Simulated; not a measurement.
# H_N in GaN (P6_3mc), charge +1, part 2 of 2

Wanted: the geometry of H_N at charge +1 in GaN (P6_3mc), and the states that it brings. We take a cell of 72 host atoms with 1 N taken out and 1 H put in.

Plane-wave PAW DFT, PBE; relaxation and single points of a defect supercell at fixed charge in a uniform background.

So far: The structure; Relaxation, PBE.

**3. Levels and charges at this geometry**

Level of this step: plane-wave PAW DFT, PBE; single point of a charged defect supercell on the structure relaxed with PBE; PAW set soft_1.

Defect states can disperse in a cell of this size, so the energy is taken again at a 2×2×2 shifted mesh, on the relaxed structure. This run also reports how far each state near the gap is spread, and the spin density at the nuclei.

The sampling is now a 2×2×2 shifted mesh.

File qp1_M1.point/input.yaml:

```yaml
crystal:
  checkpoint: "../qp1_M1.relax_smeared.run"
  host: checkpoint
total_charge: 1
basis:
  ecutwfc: 420
  xc_grid: 2
hamiltonian:
  xc: pbe
  pseudopotentials: { kind: paw, paw: { folder: soft_1 } }
kpoints:
  mp_grid: { grid: [2, 2, 2], shift: [0.5, 0.5, 0.5] }
magnetization:
  spin_polarized: true
  initial_magnetization: 1
  spin_locking: { lock_magnetization: hard }
scf:
  occupations: { method: fermi_dirac, width: 0.01 }
  max_iter: 100
output:
  forces: true
  eigenvalues: true
  charged_corrections:
    epsilon: [5.83, 5.83, 6.02]
    static_epsilon: [10.1, 10.1, 11.19]
    defect_position: [0.555556, 0.444444, 0.437932]
  eigenstates: { localisation: true }
  populations: true
  efg: {}
  band_densities: [{ bands: [v1, v1] }, { bands: [c1, c1] }]
  write_density: true
  write_potential: true
  volumetric_format: npy
  elf: true
checkpoint:
  read: "../qp1_M1.relax_smeared.run"
  write: "../qp1_M1.point.run"
  compress: false
  write_wavefunctions: false
  write_every: 100000
```

The run is started by

```
> dft run input.yaml --threads 4 --pin off --max-ram 7536MiB --backend cpu --events-out ev --progress --plain --runs-dir out
```

Numbers of over 12 decimals in the logs are rounded to 6 here.

What it wrote:

```text
[...]
crystal.checkpoint: the structure is that of <dir>, a `relax` run, at its step 9: its result, under pbe at a charge of 1 e; 72 atoms read, 0 with a starting moment; crystal.structure_sha256 for this input is
[...]
Crystal: 72 atoms, lattice volume = 846.773 Å³
Basis set: ecut = 420 eV, 16529 PW (Γ), exchange–correlation on 144×144×144 points (8 copies of the dense FFT grid, shifted against one another)
Bands: 394, of which v1, the nominal top of the filled ones, is band 322 counted from 1 (321 counted from 0)
Symmetry: 1 space group operations
[...]
k-points: 4 of 8 (time reversal used)
[...]
Starting moments: Σ|m| = 1 μB on 72 of 72 sites; this step starts from the density that it was given
[...]
iter 1 solved again at ethr=1.10e-4 eV; its pass at ethr=3.10e-3 eV (dr2=7.09e-1 eV) is discarded
[...]
SCF iter  10: F=-149683.728240 eV  HF=-149683.728240 eV  |F-HF|=2.03e-8  |Δ(HF+E_count)|=   9.23e-9  Δρ=1.04e-6 (↑1.04e-6 ↓1.04e-6)  dr2=3.59e-8  dr2_m=2.76e-10  M=1.000 μB ∫|m|=1.063 μB  ethr=1.56e-11  ⟨swp⟩=7.2  Hψ=16599  notcnv=0
SCF 1 converged in 10 iterations: F = -149683.728240 eV  dr2 = 3.59e-8
[...]
SCF converged after 10 iterations
Stability checked in part: among states of this total moment the steps that led to this state did not find it unstable. No probe was made; neither looks for a lower state of another moment (fixed_total_moment; see scf.lower_state_search)
Magnetization: 1.0000 μB (322.0000 up, 321.0000 down)
Absolute magnetization: 1.0276 μB (∫|ρ↑−ρ↓|, with the PAW one-centre terms)
[...]
Per-site moments (μB) at R_I (Å): [(0.000981576, 0.805816), (0.00128112, 0.807621), (0.016452, 0.792782), [... 69 left out ...]
Free energy (F): -149683.728240 eV
[...]
Internal energy: -149683.728240 eV  (E = F + TS)
E sigma→0 (E₀):  -149683.728240 eV
Fermi energy:    11.714124 (↑ 11.930552, ↓ 10.342793) eV
[...]
--- Forces (eV/Å), atoms counted from 1 ---
  atom   1  Ga     0.04178295     0.02646933     0.23538262
  atom   2  Ga     0.19642099     0.03192199    -0.17346326
  atom   3  N     -0.19105214    -0.27704864     0.00496922
  [... 7 atoms left out ...]
  atom  11  N     -0.17242564     0.00141991     0.00127525
  [... 14 atoms left out ...]
  atom  26  Ga    -0.16011101     0.64534283    -0.37185885
  atom  27  N      0.18658070    -0.21641135     0.00999054
  [... 5 atoms left out ...]
  atom  33  Ga     0.01716567    -0.00901748     0.46865635
  atom  34  Ga     0.43973106    -0.25244657    -0.24277029
  atom  35  H      0.03795624    -0.02429731     0.00147596
  [... 7 atoms left out ...]
  atom  43  N     -0.08889860     0.14987997     0.00140370
  [... 14 atoms left out ...]
  atom  58  Ga    -0.64124404    -0.18433120    -0.37293175
  atom  59  N      0.28158254    -0.05372426     0.01022725
  [... 13 atoms left out ...]
  max |Σ_I F_I| component: 1.16e-4 eV/Å
--- PAW observables at the nuclei: V_zz in 10²¹ V/m², potentials from the cell's mean, atoms counted from 1 ---
  [... 4 lines on atoms farther from the defect left out ...]
  atom   3  N  V_zz =    +0.769288   η = 0.8742   by run symmetry: allowed
            electrostatic potential = -517.434237 V   contact ρ = 1416.793175 e/Å³   contact ρ_s (e/Å³): all electrons +0.802894, valence +0.800918
  [... 14 lines on atoms farther from the defect left out ...]
  atom  11  N  V_zz =    +0.929060   η = 0.7292   by run symmetry: allowed
[...]
atom  26  Ga V_zz =   +15.366446   η = 0.0161   by run symmetry: allowed
[...]
atom  27  N  V_zz =    +0.770338   η = 0.8950   by run symmetry: allowed
[...]
atom  33  Ga V_zz =   +24.151629   η = 0.0044   by run symmetry: allowed
[...]
atom  34  Ga V_zz =   +17.269696   η = 0.0016   by run symmetry: allowed
[...]
atom  35  H  V_zz =    +0.118226   η = 0.7274   by run symmetry: allowed
[...]
atom  43  N  V_zz =    +0.930363   η = 0.7265   by run symmetry: allowed
[...]
atom  58  Ga V_zz =   +15.467862   η = 0.0159   by run symmetry: allowed
[...]
atom  59  N  V_zz =    +0.771408   η = 0.9012   by run symmetry: allowed
[...]
F Makov-Payne    = n/a  (the rows are of the electrons' constant alone; dft place-levels tells what screens the charge)
[...]
--- Band table (eV; the first three rows and the last of 8) ---
[...]
[... further k-points left out ...]
--- Löwdin populations: 72 sites ---
  site symbol       q [e]    m [muB]
     0     Ga     12.1948     0.0072
     1     Ga     12.1996     0.0099
     2      N      5.7493     0.0225
  [... 7 atoms left out ...]
    10      N      5.7490     0.0171
  [... 14 atoms left out ...]
    25     Ga     12.3017     0.1215
    26      N      5.7483     0.0187
  [... 5 atoms left out ...]
    32     Ga     12.1921     0.0310
    33     Ga     12.2643     0.0581
    34      H      1.1082    -0.0056
  [... 7 atoms left out ...]
    42      N      5.7490     0.0173
  [... 14 atoms left out ...]
    57     Ga     12.3010     0.1217
    58      N      5.7482     0.0186
  [... 13 atoms left out ...]
  spilling = 0.001504 (of n_electrons = 643.000000)
--- Band densities, each state counted as filled ---
  window                                       electrons  max residual (eV)  cut levels
  bands: [v1, v1]                    1.000000 + 1.000000             4.7e-4           0
  bands: [c1, c1]                    1.000000 + 1.000000             3.8e-4           0
```

Wall time 6.1 min (4 threads of Arm Neoverse V1, shared host); peak memory 5.5 GiB; 24 min of CPU time.

In the SCF lines HF is the Harris–Foulkes energy and dr2 the Hartree energy of the density residual, in eV; the loop may stop once dr2 is under the threshold and the program's other checks hold. Hψ counts applications of the Hamiltonian.

Under PBE at a 2×2×2 shifted mesh the largest force component on this structure is 0.65 eV/Å, so it isn't at rest in these settings.

From eigenstates.tsv, first k-point; energies on the run's zero. The participation number counts the atoms that a state is spread over, of 72; bands count from 0.

| spin | band | energy (eV) | occupation | participation | largest share on | share |
| --- | --- | --- | --- | --- | --- | --- |
| down | 315 | 8.453 | 1.00 | 42.1 | N4 | 0.04 |
| down | 316 | 8.536 | 1.00 | 42.9 | N47 | 0.05 |
| down | 317 | 8.557 | 1.00 | 39.3 | N63 | 0.05 |
| down | 318 | 8.609 | 1.00 | 37.2 | N12 | 0.05 |
| down | 319 | 8.795 | 1.00 | 41.9 | N20 | 0.04 |
| down | 320 | 8.841 | 1.00 | 41.4 | N23 | 0.04 |
| down | 321 | 11.953 | 0.00 | 21.3 | H35 | 0.12 |
| down | 322 | 12.269 | 0.00 | 18.8 | H35 | 0.14 |
| down | 323 | 12.342 | 0.00 | 17.2 | H35 | 0.15 |
| down | 324 | 12.749 | 0.00 | 38.4 | Ga33 | 0.07 |
| down | 325 | 13.275 | 0.00 | 56.7 | N39 | 0.04 |
| up | 316 | 8.520 | 1.00 | 42.8 | N47 | 0.05 |
| up | 317 | 8.543 | 1.00 | 39.1 | N63 | 0.05 |
| up | 318 | 8.594 | 1.00 | 37.0 | N12 | 0.05 |
| up | 319 | 8.780 | 1.00 | 41.9 | N51 | 0.04 |
| up | 320 | 8.825 | 1.00 | 41.2 | N23 | 0.04 |
| up | 321 | 11.746 | 1.00 | 15.7 | H35 | 0.15 |
| up | 322 | 12.152 | 0.00 | 14.2 | Ga34 | 0.16 |
| up | 323 | 12.227 | 0.00 | 14.6 | Ga33 | 0.18 |
| up | 324 | 12.673 | 0.00 | 44.4 | Ga33 | 0.07 |
| up | 325 | 13.235 | 0.00 | 56.3 | Ga37 | 0.04 |
| up | 326 | 13.280 | 0.00 | 60.3 | Ga34 | 0.03 |

Valence electrons by atom (Löwdin), nearest atoms first, with the excess over far atoms of the same element, which can also hold differences between inequivalent host sites (the log counts sites from 0):

| atom | distance from the centre (Å) | electrons | excess |
| --- | --- | --- | --- |
| H35 | 0.21 | 1.108 | - |
| Ga26 | 2.14 | 12.302 | 0.098 |
| Ga34 | 2.14 | 12.264 | 0.060 |
| Ga58 | 2.15 | 12.301 | 0.097 |
| Ga33 | 2.34 | 12.192 | -0.012 |
| N3 | 3.20 | 5.749 | -0.007 |
| N27 | 3.20 | 5.748 | -0.008 |
| N11 | 3.21 | 5.749 | -0.008 |

The atoms' spheres hold 0.45 of the 1 μB, none over 0.03 μB.

Isotropic hyperfine couplings from the contact spin densities (Fermi contact term with core polarisation, no dipolar part), the largest:

| atom | isotope | distance from the centre (Å) | contact spin density (e/Å³) | A (MHz) |
| --- | --- | --- | --- | --- |
| Ga26 | 69Ga | 2.14 | 4.21 | 670.4 |
| Ga58 | 69Ga | 2.15 | 4.20 | 669.0 |
| Ga34 | 69Ga | 2.14 | 2.05 | 326.6 |
| Ga18 | 69Ga | 4.96 | 1.64 | 261.7 |
| Ga42 | 69Ga | 4.96 | 0.966 | 154.0 |
| Ga10 | 69Ga | 4.96 | 0.965 | 153.9 |
| Ga33 | 69Ga | 2.34 | 0.815 | 129.9 |
| Ga62 | 69Ga | 5.01 | 0.429 | 68.4 |
| Ga30 | 69Ga | 5.01 | 0.427 | 68.1 |
| Ga38 | 69Ga | 5.01 | 0.401 | 63.9 |

Spin density in the ac plane at fractional y = 0.444, through the centre, with atoms of Ga and N and H within 0.45 Å of it.

Ten even steps from '_' (-0.71 × 1e-2 e/Å³) to '@' (2.19 × 1e-2 e/Å³), each cell a mean:
```
::::::::::==++--::::::::::--====--::::::::::::==++--::
::::::::--==++==::::::::::--++++==::::::::::--++++==::
::::::::::------::::::::::::----::::::::::::::------::
::::::::::::::::::::::::::::::::::::::::::::::::::::::
::::::::::::::::::::::::::::::::::::::::::::::::::::::
::::::::::::..::::::::::::::::..::::::::::::::::..::::
::::::::::::::::::::::::::::::::::::::::::::::::::::::
::::::::::::::::::::::::::::::::::::::::::::::::::::::
::::::::::::::::::::::::::::::::::::::::::::::::::::::
::::::::::::::::::::::----::::::::------::::::::::::::
------::::::::::::--======--::::--==++++==--::::::::::
------::::----::::--++**++==::::--**####++--::----::::
------::::++@@++::--++**++--..__--**%%##++::--%%##==::
------::::==%%**::::==++==--..__--++****==::==@@##==--
------::::--==--::::--------::::--======--::::====--::
::::::::::::::::::::----------------------::::::::::::
::::::::::::::::::::::----==========--::::::::::::::::
::::::::::::..::::::::::------------::::::::::::..::::
::::::::::::::::::::::::::::..__::::::::::::::::::::::
::::::::::::::::::::::::::::::::::::::::::::::::::::::
::::::::::::::::::::::::::::::::::::::::::::::::::::::
::::::::::::::::::::::::::::::::::::::::::::::::::::::
::::::::::::::::::::::::::::::::::::::::::::::::::::::
::::::::::::::::::::::::::::::::::::::::::::::::::::::
```
Columns run along a (9.7 Å), rows up along c (10.5 Å). Atoms in or near the plane, at fractional coordinates: Ga at (0.22, 0.25), N at (0.22, 0.44), Ga at (0.22, 0.75), N at (0.22, 0.94), Ga at (0.56, 0.22), H at (0.56, 0.46), Ga at (0.56, 0.75), N at (0.56, 0.94), Ga at (0.89, 0.25), N at (0.89, 0.44), Ga at (0.89, 0.75), N at (0.89, 0.94).

Electrostatic potential energy in the ac plane at fractional y = 0.444, through the centre, with atoms of Ga and N and H within 0.45 Å of it. With pseudopotentials it is smooth inside the atoms' cores, unlike the true potential.

Values in eV, 13 rows by 16 columns, each cell a mean:
```
  7   6   0 -27 -15   7   5   6 -22 -24   5   5   7 -11 -27  -4
 12  12   8  -8   0  11  12  11  -3  -5  10  12  12   3  -9   6
 10  10   5  21  11   7  11   5  16  18   5  11   8   9  22   6
  9  10   7  31  17   6  11   5  24  26   5  11   7  13  31   9
 12  12   9   6   7  11  12  11   7   6  10  12  11   8   6   9
  8   8  11  12  12   9   8  11  12  12  11   9   9  11  12  12
  4   3   5 -10  -3   6   4   9   1   0  10   5   6   0 -11   5
 10  10   2 -24 -13  10  11  12   5   3  12  11  11  -9 -25  -1
 12  12   7   4   5  11  13  11   8   8  11  13  11   5   4   6
  9  10   8  37  21   6  11   5  16  18   5  11   7  17  38  10
 10  11   5  13   7   9  11   4  22  24   4  10   9   6  13   5
 11  11  12  11  11  12  11  10   6   6   9  11  12  11  11  12
  5   4  10   8  10   7   3   8   8   8   9   4   6  10   8  10
```
Columns run along a (9.7 Å; values clipped at the 3rd and 97th percentile), rows up along c (10.5 Å). Atoms in or near the plane, at fractional coordinates: Ga at (0.22, 0.25), N at (0.22, 0.44), Ga at (0.22, 0.75), N at (0.22, 0.94), Ga at (0.56, 0.22), H at (0.56, 0.46), Ga at (0.56, 0.75), N at (0.56, 0.94), Ga at (0.89, 0.25), N at (0.89, 0.44), Ga at (0.89, 0.75), N at (0.89, 0.94).

Valence density in the ac plane at fractional y = 0.444, through the centre, with atoms of Ga and N and H within 0.45 Å of it. It is the smooth field of the valence electrons, not physical close to the nuclei.

Values in e/Å³, 13 rows by 16 columns, each cell a mean:
```
 0  0  1  3  2  0  0  1  3  3  1  0  0  2  3  1
 0  0  1  2  1  0  0  0  1  1  0  0  0  1  2  1
 0  0  1  8  3  0  0  0  5  6  0  0  0  2  9  1
 0  0  1 15  5  0  0  1  9 11  1  0  0  3 16  2
 0  0  0  0  0  0  0  0  0  0  0  0  0  0  0  0
 0  0  0  0  0  0  0  0  0  0  0  0  0  0  0  0
 0  0  1  2  1  0  0  0  1  1  0  0  0  1  2  1
 0  0  1  3  2  0  0  0  0  0  0  0  0  2  3  1
 0  0  0  1  1  0  0  0  0  0  0  0  0  1  1  0
 0  0  1 20  6  0  0  0  6  7  0  0  0  4 21  2
 0  0  1  3  1  0  0  1  8 10  1  0  0  1  3  1
 0  0  0  0  0  0  0  0  0  0  0  0  0  0  0  0
 0  0  0  0  0  0  0  0  0  1  0  0  0  0  1  0
```
Columns run along a (9.7 Å), rows up along c (10.5 Å). Atoms in or near the plane, at fractional coordinates: Ga at (0.22, 0.25), N at (0.22, 0.44), Ga at (0.22, 0.75), N at (0.22, 0.94), Ga at (0.56, 0.22), H at (0.56, 0.46), Ga at (0.56, 0.75), N at (0.56, 0.94), Ga at (0.89, 0.25), N at (0.89, 0.44), Ga at (0.89, 0.75), N at (0.89, 0.94).

From the caveats of place-levels on the PBE run of this state at a 2×2×2 shifted mesh, each cut to its opening words:

- charge +1 (1 μB): it parts from the run at its places by a charge that spreads by about 2.7 Å along one vector (1.4 Å or more is wide), by its potential at epsilon [5.83, 5.83, [...]
- charge +1 (1 μB): the host's ions (past the first shell or, of a walk that freed a part, those that it held) aren't shown at rest: they stand up to 0.049 Å off their sites, 0.98 [...]
- charge +1 (1 μB): its moments are held at its close (magnetization.spin_locking), by a field of 0.032 eV a Bohr magneton, and its energy and levels are of the state that this [...]

**4. Results**

* charge: +1
* total moment: 1.00 μB, locked in the input
* energy gained in the first finished relaxation of this state as set up: 2.17 eV, from the randomly displaced start
* largest displacement from the ideal sites: 0.36 Å
* neighbours of H35: Ga 2.08, Ga 2.08, Ga 2.09, Ga 2.54, N 3.05, N 3.05, N 3.06, Ga 3.08 Å
* move of H35 off its site: 0.21 Å
* states at the filling edge: highest filled above lowest empty

**Reading.** At charge +1 the cell relaxes by 2.17 eV from its start (a figure that depends in part on that start) in its first finished relaxation; after the last one (PBE) atoms stand up to 0.36 Å from the ideal sites. place-levels (PBE) holds charge +1 at 1 μB. The energy fell by 2.169 eV from the randomly displaced start; against the sites as typed, Ga33 ends farthest off, by 0.36 Å, once the mean shift is taken out. Against a neutral run at the same places, place-levels reads the difference in charge as wide (2.73 Å where it is widest against the cell, wide from 1.45 Å); the carrier so read can be that of either run. Under PBE at a 2×2×2 shifted mesh, the highest filled level lies above the lowest empty one, over k-points or spin channels, under a smearing of 0.01 eV. What this leaves open: PBE makes the gap too small and tends to spread out bound carriers; force components of up to 0.65 eV/Å remain in a run at the final settings.

[Logs are printed without paths, hosts, clocks, repeated set-up lines and the standing remarks that a program may print on its own settings, such as how far it seeks lower states.]

[Hosts, paths, dates, database ids (printed as entryN), source tags and the programs' standing remarks are cut or masked in the printed files.]

[A defect's name tells the site on which it was built; relaxed atoms can leave that site.]

[For some hosts the program warned that the k-mesh of the response run may be too coarse for force constants and the static dielectric constant; such warnings are not shown here.]
